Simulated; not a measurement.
# The substitutional impurity Cu_Zr in ZrO2 (P2_1/c) at charge +1

Aim: the structure, spin and electronic states of Cu_Zr in ZrO2 (P2_1/c) with charge +1. The model is a cell of 96 host atoms with 1 Zr taken out and 1 Cu put in.

Calculated with an electronic-structure code; plane-wave PAW DFT, r2SCAN and HSE06; relaxation and single points of a defect supercell at fixed charge in a uniform background.

Report form: the programs' logs are mostly left out.

In doubt: the hybrid run may have settled on a false gap or state (step 4), so the values of those runs are not to be relied on.

## 1. The structure

The cell holds 96 atoms: 31 Zr, 64 O and 1 Cu. Its edges and angles: a = 10.304 Å, b = 10.454 Å, c = 10.658 Å, α = 90.0°, β = 99.4°, γ = 90.0°. It derives from ZrO2 (space group P2_1/c). Nearest the centre at fractional (0.638, 0.521, 0.605): Cu88 at 0.00 Å, O90 at 2.05 Å, O24 at 2.07 Å, O68 at 2.15 Å, O77 at 2.16 Å, O91 at 2.17 Å, O93 at 2.26 Å, O58 at 2.27 Å. The cell carries charge +1.

Known beforehand: the electronic dielectric constant, principal values (4.99, 5.46, 5.48), and the static one, principal values (17.55, 22.75, 24.92), computed on the host (DFPT, PBEsol).

The cell's shortest repeat is 10.3 Å.

Start: dopant.

## 2. Relaxing the atoms, r2SCAN

Each atom starts 0.05 Å or so off its site in a random direction. Forces are taken at the zone centre alone. The cell holds 1 electron fewer than the neutral one, with a uniform background that keeps it neutral on the whole.

A first try with fixed occupations did not converge (100 cycles in all, 3.8 s). This run has a Fermi–Dirac width of 0.01 eV.

File qp1_dopant.relax_smeared/input.yaml:

```yaml
crystal:
  lattice:
    - [10.30448695, 0.0, 0.0035282]
    - [0.0, 10.45403707, 0.0]
    - [-1.74354139, 0.0, 10.51483533]
  atoms:
    - { symbol: Zr, position: [0.361928, 0.478944, 0.39512] }
    - { symbol: Zr, position: [0.361928, 0.271056, 0.14512] }
[... 7 atom lines left out ...]
    - { symbol: O, position: [0.224802, 0.371314, 0.488953] }
    - { symbol: O, position: [0.465398, 0.333156, 0.327988] }
[... 1 atom line left out ...]
    - { symbol: Zr, position: [0.361928, 0.478944, 0.89512] }
    - { symbol: Zr, position: [0.361928, 0.271056, 0.64512] }
[... 8 atom lines left out ...]
    - { symbol: O, position: [0.465398, 0.333156, 0.827988] }
    - { symbol: O, position: [0.465398, 0.416844, 0.577988] }
[... 4 atom lines left out ...]
    - { symbol: O, position: [0.034602, 0.583156, 0.422012] }
[... 3 atom lines left out ...]
    - { symbol: O, position: [0.275198, 0.621314, 0.261047] }
[... 1 atom line left out ...]
    - { symbol: O, position: [0.465398, 0.833156, 0.327988] }
[... 2 atom lines left out ...]
    - { symbol: Zr, position: [0.361928, 0.771056, 0.64512] }
[... 2 atom lines left out ...]
    - { symbol: O, position: [0.034602, 0.583156, 0.922012] }
    - { symbol: O, position: [0.034602, 0.666844, 0.672012] }
    - { symbol: O, position: [0.275198, 0.628686, 0.511047] }
[... 1 atom line left out ...]
    - { symbol: O, position: [0.275198, 0.621314, 0.761047] }
[... 1 atom line left out ...]
    - { symbol: O, position: [0.465398, 0.833156, 0.827988] }
    - { symbol: O, position: [0.465398, 0.916844, 0.577988] }
    - { symbol: Zr, position: [0.861928, 0.478944, 0.39512] }
[... 1 atom line left out ...]
    - { symbol: Zr, position: [0.638072, 0.228944, 0.35488] }
[... 4 atom lines left out ...]
    - { symbol: O, position: [0.724802, 0.378686, 0.238953] }
[... 1 atom line left out ...]
    - { symbol: O, position: [0.724802, 0.371314, 0.488953] }
[... 2 atom lines left out ...]
    - { symbol: Zr, position: [0.861928, 0.478944, 0.89512] }
    - { symbol: Zr, position: [0.861928, 0.271056, 0.64512] }
    - { symbol: Zr, position: [0.638072, 0.228944, 0.85488] }
[... 2 atom lines left out ...]
    - { symbol: O, position: [0.534602, 0.166844, 0.672012] }
    - { symbol: O, position: [0.775198, 0.128686, 0.511047] }
    - { symbol: O, position: [0.724802, 0.378686, 0.738953] }
    - { symbol: O, position: [0.775198, 0.121314, 0.761047] }
    - { symbol: O, position: [0.724802, 0.371314, 0.988953] }
    - { symbol: O, position: [0.965398, 0.333156, 0.827988] }
    - { symbol: O, position: [0.965398, 0.416844, 0.577988] }
[... 2 atom lines left out ...]
    - { symbol: Zr, position: [0.638072, 0.728944, 0.35488] }
[... 1 atom line left out ...]
    - { symbol: O, position: [0.534602, 0.583156, 0.422012] }
    - { symbol: O, position: [0.534602, 0.666844, 0.172012] }
    - { symbol: O, position: [0.775198, 0.628686, 0.011047] }
[... 1 atom line left out ...]
    - { symbol: O, position: [0.775198, 0.621314, 0.261047] }
    - { symbol: O, position: [0.724802, 0.871314, 0.488953] }
[... 3 atom lines left out ...]
    - { symbol: Zr, position: [0.861928, 0.771056, 0.64512] }
    - { symbol: Zr, position: [0.638072, 0.728944, 0.85488] }
    - { symbol: Cu, position: [0.638072, 0.521056, 0.60488] }
    - { symbol: O, position: [0.534602, 0.583156, 0.922012] }
    - { symbol: O, position: [0.534602, 0.666844, 0.672012] }
    - { symbol: O, position: [0.775198, 0.628686, 0.511047] }
    - { symbol: O, position: [0.724802, 0.878686, 0.738953] }
    - { symbol: O, position: [0.775198, 0.621314, 0.761047] }
[... 2 atom lines left out ...]
    - { symbol: O, position: [0.965398, 0.916844, 0.577988] }
  host:
    repeats: [2, 2, 2]
    atoms:
      - { symbol: Zr, position: [0.723856, 0.957888, 0.79024] }
      - { symbol: Zr, position: [0.723856, 0.542112, 0.29024] }
      # ... 10 more atoms of the perfect host
total_charge: 1
basis:
  ecutwfc: 500
  xc_grid: 2
hamiltonian:
  xc: r2scan
  pseudopotentials: { kind: paw, paw: { folder: soft_1 } }
kpoints:
  mp_grid: { grid: [1, 1, 1] }
scf:
  occupations: { method: fermi_dirac, width: 0.01 }
  max_iter: 100
output:
  forces: true
  charged_corrections:
    epsilon: [[5.41, 0.0, 0.17], [0.0, 5.46, 0.0], [0.17, 0.0, 5.06]]
    static_epsilon: [[24.57, 0.0, 1.56], [0.0, 22.75, 0.0], [1.56, 0.0, 17.9]]
    defect_position: [0.638072, 0.521056, 0.60488]
relax:
  f_tol: 0.02
  max_steps: 60
  random_displacement: { amplitude: 0.05, seed: 8537 }
checkpoint:
  write: "../qp1_dopant.relax_smeared.run"
  compress: false
  write_wavefunctions: true
  write_every: 100000
```

Launch:

```
dft run input.yaml --threads 32 --pin off --max-ram 131891MiB --backend cuda --events-out ev --progress --plain --runs-dir out
```

The job ended after 9.5 s (1 × NVIDIA GB200 with 32 threads of Arm Neoverse V2, shared host; peak memory 2 GiB; 38 s of CPU time).

Step by step:

```csv
step,energy less that of the first step (eV),largest force component (eV/Å)
1,0.0000,2.2361
2,-1.6045,1.3323
3,-2.6894,0.6131
4,-2.8860,0.4439
5,-2.9384,0.4239
6,-2.9549,0.1558
7,-2.9637,0.0660
8,-2.9653,0.0293
9,-2.9660,0.0129
```

The atoms that moved most (Å, from the sites as typed, ahead of the random displacement, the mean shift of all atoms taken out):

```csv
atom,dx,dy,dz,length
O93,0.168,0.207,0.224,0.348
Cu88,-0.105,-0.117,-0.267,0.310
O68,-0.017,0.211,-0.098,0.233
O91,-0.138,-0.097,0.121,0.208
O90,0.120,-0.159,-0.053,0.206
O78,-0.054,-0.093,0.119,0.161
O58,-0.119,0.044,0.025,0.129
O95,0.077,0.094,-0.026,0.124
```

The largest force component ends at 0.0129 eV/Å, within the tolerance of 0.02 eV/Å. The energy fell by 2.97 eV, counted from the randomly displaced start.

Neighbours of Cu88 at the end:

```
atom  distance (Å)
 O24         1.868
 O77         1.887
 O90         1.990
 O58         2.001
 O91         2.013
 O68         2.098
 O93         2.904
 Zr1         3.147
```

## 3. Levels and charges at this geometry

Defect states can disperse in a cell of this size, so the energy is taken again at a 2×2×2 shifted mesh, on the relaxed structure. This run also reports how far each state near the gap is spread.

The sampling is now a 2×2×2 shifted mesh.

File qp1_dopant.semi/input.yaml:

```yaml
crystal:
  checkpoint: "../qp1_dopant.relax_smeared.run"
  host: checkpoint
total_charge: 1
basis:
  ecutwfc: 500
  xc_grid: 2
hamiltonian:
  xc: r2scan
  pseudopotentials: { kind: paw, paw: { folder: soft_1 } }
kpoints:
  mp_grid: { grid: [2, 2, 2], shift: [0.5, 0.5, 0.5] }
scf:
  occupations: { method: fermi_dirac, width: 0.01 }
  max_iter: 100
output:
  forces: true
  charged_corrections:
    epsilon: [[5.41, 0.0, 0.17], [0.0, 5.46, 0.0], [0.17, 0.0, 5.06]]
    static_epsilon: [[24.57, 0.0, 1.56], [0.0, 22.75, 0.0], [1.56, 0.0, 17.9]]
    defect_position: [0.638072, 0.521056, 0.60488]
  eigenvalues: true
  eigenstates: { localisation: true }
checkpoint:
  read: "../qp1_dopant.relax_smeared.run"
  write: "../qp1_dopant.semi.run"
  compress: false
  write_wavefunctions: false
  write_every: 100000
```

It took 4.8 s on 1 × NVIDIA GB200 with 32 threads; peak memory 2.3 GiB.

Under r2SCAN at a 2×2×2 shifted mesh the largest force component on this structure is 0.09 eV/Å.

States next to the filling edge at the first k-point, on the run's own zero (eigenstates.tsv). The participation number counts the atoms that a state is spread over, of 96; bands count from 0.

```csv
spin,band,energy (eV),occupation,participation,largest share on,share
both,381,9.484,2.00,41.2,O90,0.07
both,382,9.517,2.00,46.1,O90,0.08
both,383,9.561,2.00,38.0,O18,0.07
both,384,9.673,2.00,17.0,O93,0.20
both,385,9.730,2.00,21.2,O90,0.14
both,386,9.823,2.00,21.0,O95,0.11
both,387,10.033,0.00,7.2,Cu88,0.27
both,388,10.184,0.00,6.4,Cu88,0.29
both,389,14.159,0.00,56.7,Zr49,0.04
both,390,14.275,0.00,56.3,Zr14,0.04
both,391,14.357,0.00,59.5,Zr51,0.03
```

Under r2SCAN at the first k-point of a 2×2×2 shifted mesh, the highest filled state is spread over 21 of 96 atoms, and the lowest empty one, 0.21 eV above it, is spread over 7 of 96 atoms.

## 4. Relaxation, HSE06

A change of functional changes the forces, most of all where a carrier localises, so the structure is relaxed again under HSE06.

The sampling is now the zone centre alone.

File qp1_dopant.hrelax/input.yaml:

```yaml
crystal:
  checkpoint: "../qp1_dopant.relax_smeared.run"
  host: checkpoint
total_charge: 1
basis:
  ecutwfc: 420
  xc_grid: 2
hamiltonian:
  xc: hse06
  pseudopotentials: { kind: paw, paw: { folder: soft_1 } }
kpoints:
  mp_grid: { grid: [1, 1, 1] }
scf:
  occupations: { method: fermi_dirac, width: 0.01 }
  max_iter: 100
output:
  forces: true
  charged_corrections:
    epsilon: [[5.41, 0.0, 0.17], [0.0, 5.46, 0.0], [0.17, 0.0, 5.06]]
    static_epsilon: [[24.57, 0.0, 1.56], [0.0, 22.75, 0.0], [1.56, 0.0, 17.9]]
    defect_position: [0.638072, 0.521056, 0.60488]
relax:
  f_tol: 0.03
  max_steps: 40
  escape_saddle: false
checkpoint:
  write: "../qp1_dopant.hrelax.run"
  compress: false
  write_wavefunctions: true
  write_every: 100000
```

The job ended after 33 s (1 × NVIDIA GB200 with 32 threads; peak memory 2.2 GiB; 2 min of CPU time).

The steps of the relaxation:

```
step  energy less that of the first step (eV)  largest force component (eV/Å)
   1                                   0.0000                          0.3262
   2                                  -0.0371                          0.1797
   3                                  -0.0601                          0.1222
   4                                  -0.0681                          0.1607
   5                                  -0.0753                          0.0489
   6                                  -0.0709                          0.1587
   7                                  -0.0787                          0.0291
```

Relaxation step 6 was tried and not accepted.

The atoms that moved most (Å):

```csv
atom,dx,dy,dz,length
O68,0.016,0.028,-0.029,0.044
O93,-0.002,0.026,0.032,0.041
O5,-0.018,0.022,0.023,0.036
O59,0.015,0.018,-0.027,0.036
O84,0.015,-0.022,-0.023,0.036
O60,0.014,-0.020,-0.026,0.035
O30,-0.012,-0.023,0.024,0.035
O41,-0.012,0.022,0.024,0.035
```

The largest force component ends at 0.0291 eV/Å, within the tolerance of 0.03 eV/Å. The energy fell by 0.08 eV.

Neighbours of Cu88 at the end:

| atom | distance (Å) |
| --- | --- |
| O24 | 1.860 |
| O77 | 1.862 |
| O90 | 1.970 |
| O91 | 1.976 |
| O58 | 2.000 |
| O68 | 2.074 |
| O93 | 2.941 |
| Zr1 | 3.150 |

## 5. Results

| Item | Value |
| --- | --- |
| charge | +1 |
| total moment | none, the run has no spin polarisation |
| energy over the lowest state of this charge, uncorrected | 1.09 eV |
| energy gained in the first finished relaxation of this state as set up | 2.97 eV, from the randomly displaced start |
| largest displacement from the ideal sites (HSE06) | 0.39 Å, counted against the far atoms |
| neighbours of Cu88 (HSE06) | O 1.86, O 1.86, O 1.97, O 1.98, O 2.00, O 2.07 Å |
| move of Cu88 off its site | 0.31 Å |
| highest filled state at the first k-point | spread over 21 of 96 atoms |
| lowest empty state at the first k-point | 0.21 eV above it, spread over 7 of 96 atoms |

**Reading.** At charge +1 the cell relaxes by 2.97 eV from its start (a figure that depends in part on that start) in its first finished relaxation; after the last one (HSE06) atoms stand up to 0.39 Å from the ideal sites; at the first k-point the highest filled state is spread over 21 of 96 atoms and the lowest empty one lies 0.21 eV above it. Another run of this charge, with another spin or start, lies 1.09 eV lower under HSE06 at the zone centre alone, so this is not the ground state. The energy fell by 2.966 eV from the randomly displaced start; against the sites as typed, O93 ends farthest off, by 0.35 Å, once the mean shift is taken out. Under HSE06, from the first step to the last the energy fell by 0.079 eV, and the largest move was 0.044 Å (O68). Fixed occupations did not converge here, and a width of 0.01 eV did. What this leaves open: sampling at the zone centre alone can move energies of charged and open-shell states by tenths of an eV or more in cells of this size.

[Logs are printed without paths, hosts, clocks, repeated set-up lines and the standing remarks that a program may print on its own settings, such as how far it seeks lower states.]

[Hosts, paths, dates, database ids (printed as entryN), source tags and the programs' standing remarks are cut or masked in the printed files.]

[A defect's name tells the site on which it was built; relaxed atoms can leave that site.]

[For some hosts the program warned that the k-mesh of the response run may be too coarse for force constants and the static dielectric constant; such warnings are not shown here.]
